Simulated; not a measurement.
Consider P2Ru (Pnnm).

It takes space group Pnnm (No. 58, orthorhombic). The conventional cell has a = 5.117 Å, b = 5.891 Å, c = 2.871 Å, α = 90.00°, β = 90.00°, γ = 90.00°. Nearest to P lie 1 P at 2.23 Å and 3 Ru at 2.35 to 2.37 Å. Nearest to Ru lie 6 P at 2.35 to 2.37 Å. Farther neighbours are not listed.

```
P Ru
1.0
     5.11690    0.00000    0.00000
     0.00000    5.89150    0.00000
     0.00000    0.00000    2.87090
P Ru
4 2
Direct
  0.16170 0.37270 0.00000
  0.83830 0.62730 0.00000
  0.66170 0.12730 0.50000
  0.33830 0.87270 0.50000
  0.00000 0.00000 0.00000
  0.50000 0.50000 0.50000
```

The cell and positions come from the Crystallography Open Database and are kept as given unless a step says otherwise.

Gaps computed with an electronic-structure code without a self-energy: LDA 0.46 eV and LDA+SOC 0.45 eV.

Estimate the G0W0@LDA gap with 4×4×6 mesh, 555 empty bands, screening to 200 eV, PAW set soft_1 files.

About 0.89 eV: on its mesh the run moves the gap from 0.54 eV by +0.35 eV. A band edge moves to another state on the way. Bands and cutoff are finite, so the gap is not at the basis limit. The miss can reach some tenths of an eV and take either sign; the mesh is an error of its own. The 4×4×6 mesh is coarse for this cell (its supercell is 17 Å along the shortest edge). The RPA ε∞ on it, from the LDA start, is 17.23, 21.31 and 22.17; such meshes misread the long-range screening, most where the gap is narrow. The runs have no spin polarisation. For a closed low-spin shell that is the natural state; where a d or f shell is open it is a constraint, and the gap is then not the crystal's own. With d states at the gap, one-shot GW leans hard on its start. The many-body steps are scalar-relativistic: spin-orbit coupling is not in them.

Run times and hardware (P2Ru, 6 atoms, cutoff 420 eV), all on 1 × NVIDIA GB200 (shared by up to 2 runs) with 24 threads of Arm Neoverse V2, shared host:

| run | level | k-mesh | empty bands | screening cutoff | frequencies | wall time |
| --- | --- | --- | --- | --- | --- | --- |
| SCF and bands | LDA | 4×4×8 | – | – | – | 1.3 s |
| G0W0 | LDA | 4×4×6 | 555 | 200 eV | contour deformation | 29 s |
| SCF and bands | LDA, spin-orbit | 4×4×8 | – | – | – | 1.8 s |

[Paths, hosts, dates, memory and timing lines, banners, echoed tables and standing remarks are left out of the program output.]

[Logs are printed without paths, hosts, clocks, repeated set-up lines and the standing remarks that a program may print on its own settings, such as how far it seeks lower states.]

[Runs of the session that timed out or met a known fault of the program may be left out.]

[Cells called generated may have been cut or substituted from an entry of the Crystallography Open Database or the Materials Project.]

[Hosts, paths, dates, database ids (printed as entryN), source tags and the programs' standing remarks are cut or masked in the printed files.]
